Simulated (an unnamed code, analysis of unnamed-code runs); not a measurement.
# monolayer SnS2 with Sc_Sn, part 3 of 3

We look for the structure, spin, formation energy and gap states of neutral Sc_Sn in monolayer SnS2. Model: a cell of 27 host atoms with 1 Sn taken out and 1 Sc put in.

unnamed code; plane-wave PAW DFT, LDA; supercells relaxed in a periodic cell with vacuum, the primitive cell and the final single points with the Coulomb interaction cut along the normal.

So far. Step 4 (Band edges against the vacuum level): The band edges were searched for over the zone, on the density of this mesh. The valence top lies 6.88 eV and the conduction bottom 5.42 eV below the vacuum level: a gap of 1.45 eV. Step 5 (Relaxing the neutral defect): With the common shift of the atoms taken out, the largest displacement is 0.05 Å, and the sheet with its defect is 0.02 Å thicker than the perfect one.

## (6) Energies and states on the vacuum scale

Level of this step: plane-wave PAW DFT, LDA, Coulomb cut-off along the normal; single point of a defect in a monolayer on the structure relaxed with LDA (unnamed code).

Single points with the cut-off give energies without the images along the normal, and levels against the vacuum; the images in the plane remain.

The cell differs from the one that the last finished run ended in (c 17.000 → 33.000 Å).

The input, q0_M1.point.lda/input.yaml:

```yaml
crystal:
  lattice:
    - [10.85129821, -8.5e-07, 0.0]
    - [-5.42564836, 9.39750034, 0.0]
    - [0.0, 0.0, 33.0]
  atoms:
    - { symbol: Sn, position: [0.33582894, 0.33603522, 0.49993208] }
    - { symbol: S, position: [0.11214617, 0.22128377, 0.45541814] }
[... 10 atom lines left out ...]
    - { symbol: Sc, position: [0.6666141, 0.66682564, 0.49996194] }
    - { symbol: S, position: [0.44335186, 0.55515767, 0.45520898] }
    - { symbol: S, position: [0.55492255, 0.44354235, 0.54469457] }
[... 2 atom lines left out ...]
    - { symbol: S, position: [0.55489132, 0.77839129, 0.54467655] }
[... 4 atom lines left out ...]
    - { symbol: S, position: [0.77812781, 0.55509763, 0.45522014] }
[... 3 atom lines left out ...]
    - { symbol: S, position: [0.88992714, 0.77843512, 0.54465161] }
  periodic: [true, true, false]
basis:
  ecutwfc: 420
  xc_grid: 2
hamiltonian:
  xc: lda
kpoints:
  mp_grid: { grid: [2, 2, 1] }
magnetization:
  spin_polarized: true
  initial_magnetization: 1
  spin_locking: { lock_magnetization: hard }
scf:
  occupations: { method: fermi_dirac, width: 0.01 }
  max_iter: 80
output:
  forces: true
  eigenvalues: true
  eigenstates: { localisation: true }
  populations: true
  band_densities: [{ bands: [v1, v1] }, { bands: [c1, c1] }]
  dos: { e_range: [-4, 4], de: 0.05, method: smearing }
  write_density: true
  write_potential: true
  volumetric_format: npy
checkpoint:
  write: "../q0_M1.point.lda.run"
  compress: false
  write_wavefunctions: false
  write_every: 100000
```

On the command line:

```console
> dft run input.yaml --threads 4 --pin off --max-ram 10362MiB --backend cpu --events-out ev --progress --plain --runs-dir out
```

Numbers of over 12 decimals in the logs are rounded to 6 here.

Log:

```text
[...]
Crystal: 27 atoms, lattice volume = 3365.177 Å³
Basis set: ecut = 420 eV, 65631 PW (Γ), exchange–correlation on 150×150×450 points (8 copies of the dense FFT grid, shifted against one another)
Bands: 143, of which v1, the nominal top of the filled ones, is band 116 counted from 1 (115 counted from 0)
Symmetry: 1 space group operations
[...]
k-points: 4
[...]
Starting moments: Σ|m| = 1 μB on 27 of 27 sites
[...]
SCF iter   1: F=—  HF=-64780.166226 eV  |F-HF|=—  |Δ(HF+E_count)|=         —  Δρ=7.67e-3 (↑7.67e-3 ↓7.34e-3)  dr2=1.12e1  dr2_m=6.54e-3  M=1.000 μB ∫|m|=1.017 μB  β_m=0.30  ethr=3.10e-3  ⟨swp⟩=9.5  Hψ=6198  notcnv=0  defer=113
[...]
SCF iter  15: F=-64788.701530 eV  HF=-64788.701530 eV  |F-HF|=1.31e-10  |Δ(HF+E_count)|=  1.75e-10  Δρ=4.73e-8 (↑4.73e-8 ↓4.57e-8)  dr2=1.10e-10  dr2_m=5.42e-11  M=1.000 μB ∫|m|=1.056 μB  ethr=1.44e-12  ⟨swp⟩=9.0  Hψ=6513  notcnv=0
SCF 1 converged in 15 iterations: F = -64788.701530 eV  dr2 = 1.10e-10
[...]
SCF converged after 15 iterations
[...]
Magnetization: 1.0000 μB (116.0000 up, 115.0000 down)
Absolute magnetization: 1.0551 μB (∫|ρ↑−ρ↓|, with the PAW one-centre terms)
[...]
Per-site moments (μB) at R_I (Å): [(0.000282912, 1.045098), (0.022964, 1.049234), (0.023073, 1.049186), [... 24 left out ...]
Free energy (F): -64788.701530 eV
[...]
Internal energy: -64788.695219 eV  (E = F + TS)
E sigma→0 (E₀):  -64788.698374 eV
Entropy (-TS):   -0.006311 eV (-0.234 meV/atom)
Fermi energy:    -6.943212 (↑ -6.202175, ↓ -6.972194) eV
[...]
--- Forces (eV/Å), atoms counted from 1 ---
  atom   1  Sn    -0.00302262    -0.00575694    -0.00042054
  atom   2  S     -0.00230399     0.00144538    -0.00050082
  [... 7 atoms left out ...]
  atom  10  Sn     0.00391853    -0.00399394    -0.00343072
  [... 2 atoms left out ...]
  atom  13  Sc    -0.00069547    -0.00091442    -0.00036676
  atom  14  S      0.00404416     0.00301626    -0.00369648
  atom  15  S     -0.00044462     0.00320125     0.00153536
  [... 2 atoms left out ...]
  atom  18  S      0.00285455    -0.00205191     0.00260354
  [... 3 atoms left out ...]
  atom  22  Sn     0.00285876     0.00218231    -0.00125627
  atom  23  S     -0.00219134     0.00201748    -0.00238714
  [... 2 atoms left out ...]
  atom  26  S     -0.00037487    -0.00411787    -0.00238598
  atom  27  S     -0.00294375    -0.00071964     0.00189197
  max |Σ_I F_I| component: 2.81e-6 eV/Å
--- Band table (eV; the first three rows and the last of 8) ---
[...]
[... further k-points left out ...]
  ° read free of the cell's end (the report's vacuum.weakly_bound_levels)
--- Löwdin populations: 27 sites ---
  site symbol       q [e]    m [muB]
     0     Sn     13.2411    -0.0057
     1      S      6.2838     0.0309
  [... 7 atoms left out ...]
     9     Sn     13.2411    -0.0057
  [... 2 atoms left out ...]
    12     Sc     10.1456    -0.0087
    13      S      6.3523     0.0775
    14      S      6.3524     0.0773
  [... 2 atoms left out ...]
    17      S      6.3524     0.0774
  [... 3 atoms left out ...]
    21     Sn     13.2411    -0.0057
    22      S      6.3522     0.0781
  [... 2 atoms left out ...]
    25      S      6.3522     0.0780
    26      S      6.3524     0.0781
  spilling = 0.006066 (of n_electrons = 231.000000)
--- Band densities, each state counted as filled ---
  window                                       electrons  max residual (eV)  cut levels
  bands: [v1, v1]                    1.000000 + 1.000000             2.9e-4           2
  bands: [c1, c1]                    1.000000 + 1.000000             3.9e-4           2
```

Run time: 2.8 min. Hardware: 4 threads of Intel Xeon Platinum 8259CL at 2.50GHz (Skylake/Cascade Lake), shared host; peak memory 7.4 GiB.

With the cut-off the largest force on the relaxed structure is 0.007 eV/Å, so the structure stays at rest.

From eigenstates.tsv, first k-point; energies on the run's zero. The participation number counts the atoms that a state is spread over, of 27; bands count from 0.

| spin | band | energy (eV) | occupation | participation | largest share on | share |
| --- | --- | --- | --- | --- | --- | --- |
| down | 110 | -7.114 | 1.00 | 13.7 | S21 | 0.10 |
| down | 111 | -7.054 | 1.00 | 20.8 | S18 | 0.06 |
| down | 112 | -7.054 | 1.00 | 20.8 | S24 | 0.06 |
| down | 113 | -7.022 | 0.99 | 14.0 | S14 | 0.10 |
| down | 114 | -6.984 | 0.77 | 12.8 | S18 | 0.12 |
| down | 115 | -6.984 | 0.76 | 12.8 | S15 | 0.13 |
| down | 116 | -5.193 | 0.00 | 15.5 | Sc13 | 0.17 |
| down | 117 | -5.193 | 0.00 | 15.5 | Sc13 | 0.17 |
| down | 118 | -4.954 | 0.00 | 15.0 | Sn7 | 0.13 |
| down | 119 | -4.788 | 0.00 | 18.4 | S2 | 0.09 |
| down | 120 | -4.788 | 0.00 | 18.4 | S9 | 0.10 |
| up | 110 | -7.162 | 1.00 | 13.7 | S21 | 0.10 |
| up | 111 | -7.107 | 1.00 | 21.1 | S18 | 0.06 |
| up | 112 | -7.107 | 1.00 | 21.1 | S27 | 0.06 |
| up | 113 | -7.083 | 1.00 | 14.0 | S14 | 0.10 |
| up | 114 | -7.050 | 1.00 | 12.8 | S18 | 0.12 |
| up | 115 | -7.050 | 1.00 | 12.9 | S15 | 0.13 |
| up | 116 | -5.216 | 0.00 | 15.7 | Sc13 | 0.16 |
| up | 117 | -5.216 | 0.00 | 15.7 | Sc13 | 0.16 |
| up | 118 | -4.980 | 0.00 | 15.0 | Sn7 | 0.13 |
| up | 119 | -4.812 | 0.00 | 18.4 | S2 | 0.10 |
| up | 120 | -4.812 | 0.00 | 18.4 | S9 | 0.08 |

Valence electrons by atom (Löwdin), nearest atoms first, with the excess over far atoms of the same element, which can also hold differences between inequivalent host sites (the log counts sites from 0):

| atom | distance from the centre (Å) | electrons | excess |
| --- | --- | --- | --- |
| Sc13 | 0.00 | 10.146 | - |
| S15 | 2.56 | 6.352 | 0.069 |
| S27 | 2.56 | 6.352 | 0.069 |
| S23 | 2.56 | 6.352 | 0.069 |
| S18 | 2.57 | 6.352 | 0.069 |
| S14 | 2.57 | 6.352 | 0.069 |
| S26 | 2.57 | 6.352 | 0.069 |
| Sn10 | 3.59 | 13.241 | -0.008 |

The largest moments in the atoms' spheres: S27 0.06, S23 0.06, S26 0.06, S14 0.06, S18 0.06, S15 0.06 μB.

Spin density in the ca plane at fractional y = 0.667, through the centre, with atoms of Sn and Sc within 0.45 Å of it.

Ten even steps from '0' (-2.11 × 1e-3 e/Å³) to '9' (7.74 × 1e-3 e/Å³), each cell a mean:
```
22222222222222222221123211222222222222222222
22222222222222222333211123432222222222222222
22222222222222223576421246763222222222222222
22222222222222224798521248974222222222222222
22222222222222223687422246863222222222222222
22222222222222222344321234432222222222222222
22222222222222222222111112222222222222222222
22222222222222222111100011112222222222222222
22222222222222222221100011222222222222222222
22222222222222222232211122322222222222222222
22222222222222223455322235643222222222222222
22222222222222223698522247974222222222222222
22222222222222224798421247974222222222222222
22222222222222223455321235543222222222222222
22222222222222222222222222222222222222222222
22222222222222222211134311122222222222222222
22222222222222222221123321222222222222222222
22222222222222222222222222222222222222222222
22222222222222222343322233432222222222222222
22222222222222222454322234542222222222222222
22222222222222222344322234432222222222222222
22222222222222222333222223332222222222222222
22222222222222222222222222222222222222222222
22222222222222222211134311122222222222222222
```
Columns run along c (16.0 Å, from fractional 0.26 to 0.74 of the cell), rows up along a (10.9 Å). Atoms in or near the plane, at fractional coordinates: Sn at (0.50, 0.34), Sc at (0.50, 0.67), Sn at (0.50, 0.00).

Valence density in the ca plane at fractional y = 0.667, through the centre, with atoms of Sn and Sc within 0.45 Å of it. It is the smooth field of the valence electrons, not physical close to the nuclei.

Ten steps, logarithmic in the rise over the least value, from '0' (0 e/Å³) to '9' (13 e/Å³), each cell a mean:
```
00000000000000000012589852100000000000000000
00000000000000000112345532110000000000000000
00000000000000001122222222221000000000000000
00000000000000001222211122221000000000000000
00000000000000001222211122221000000000000000
00000000000000001122222222211000000000000000
00000000000000000011367631100000000000000000
00000000000000000002578852000000000000000000
00000000000000000011478752100000000000000000
00000000000000000111245421110000000000000000
00000000000000001222211122221000000000000000
00000000000000001222211122221000000000000000
00000000000000001222221122221000000000000000
00000000000000001122233322211000000000000000
00000000000000000112467642110000000000000000
00000000000000000012589852100000000000000000
00000000000000000012579852100000000000000000
00000000000000000112345432110000000000000000
00000000000000001222222222221000000000000000
00000000000000001232211122321100000000000000
00000000000000001222211122221000000000000000
00000000000000001122233322211000000000000000
00000000000000000112367642110000000000000000
00000000000000000012589852100000000000000000
```
Columns run along c (16.0 Å, from fractional 0.26 to 0.74 of the cell), rows up along a (10.9 Å). Atoms in or near the plane, at fractional coordinates: Sn at (0.50, 0.34), Sc at (0.50, 0.67), Sn at (0.50, 0.00).

Electrostatic potential energy in the ca plane at fractional y = 0.667, through the centre, with atoms of Sn and Sc within 0.45 Å of it. With pseudopotentials it is smooth inside the atoms' cores, unlike the true potential.

Ten even steps from '0' (-22 eV) to '9' (0 eV), each cell a mean:
```
99999999999999999874079713789999999999999999
99999999999999999886201125789999999999999999
99999999999999998877654567778999999999999999
99999999999999998766777776668999999999999999
99999999999999998767777777678999999999999999
99999999999999999887643467889999999999999999
99999999999999999986200015899999999999999999
99999999999999999974000003789999999999999999
99999999999999999975000004799999999999999999
99999999999999999986310036889999999999999999
99999999999999999877765677788999999999999999
99999999999999998766787877678999999999999999
99999999999999998766777777678999999999999999
99999999999999999876521256789999999999999999
99999999999999999875026304789999999999999999
99999999999999999873099912789999999999999999
99999999999999999874069603789999999999999999
99999999999999999886300026789999999999999999
99999999999999998777655567778999999999999999
99999999999999998656777776568999999999999999
99999999999999998766777776678999999999999999
99999999999999999877532357789999999999999999
99999999999999999875124215789999999999999999
99999999999999999873089913789999999999999999
```
Columns run along c (16.0 Å, from fractional 0.26 to 0.74 of the cell; values clipped at the 3rd and 97th percentile), rows up along a (10.9 Å). Atoms in or near the plane, at fractional coordinates: Sn at (0.50, 0.34), Sc at (0.50, 0.67), Sn at (0.50, 0.00).

Formation energy from total energies, with Sn (alpha-Sn (diamond)) and Sc (hcp) as references:

| total moment (μB) | formation energy (eV) |
| --- | --- |
| 1 | -2.18 |
| 3 | -0.66 |

At the limits that the elements set: -3.37 eV (S-rich) and -2.18 eV (Sn-rich); other compounds of these elements are not counted.

## (7) Results

| Quantity | Value |
| --- | --- |
| valence top of the perfect sheet below vacuum | 6.88 eV |
| gap of the perfect sheet (LDA) | 1.45 eV |
| largest displacement, common shift taken out | 0.05 Å |
| atoms nearest to the centre | Sc 0.00, S 2.56, S 2.56, S 2.56, S 2.57, S 2.57, S 2.57 Å |
| formation energy, elements as references (LDA) | -2.18 eV |
| moment of the lowest state among those obtained | 1 μB |
| levels over 0.1 eV inside the gap, on about a quarter of the atoms or fewer | 0 |

**Reading.** Under LDA the neutral defect costs -2.18 eV against the perfect sheet and the elements' reference phases, so it is downhill from them, lowest with the moment held at 1 μB; the state with 3 μB lies 1.52 eV higher. At the first k-point no level inside the gap and clear of its edges is confined to about a quarter of the atoms or fewer. Limits: the images lie 10.9 Å apart in the plane; semilocal functionals make the gap too small and spread bound carriers; Kohn–Sham levels are not transition levels, and excitons, strong in sheets, are left out; a free-standing sheet, no substrate.

[Logs are printed without paths, hosts, clocks, repeated set-up lines and the standing remarks that a program may print on its own settings, such as how far it seeks lower states.]

[Hosts, paths, dates, database ids (printed as entryN), source tags and the programs' standing remarks are cut or masked in the printed files.]

[Maps of the electrostatic potential energy from the unnamed code leave out the sawtooth potential of an applied field or a dipole correction, so their vacuum need not be flat.]
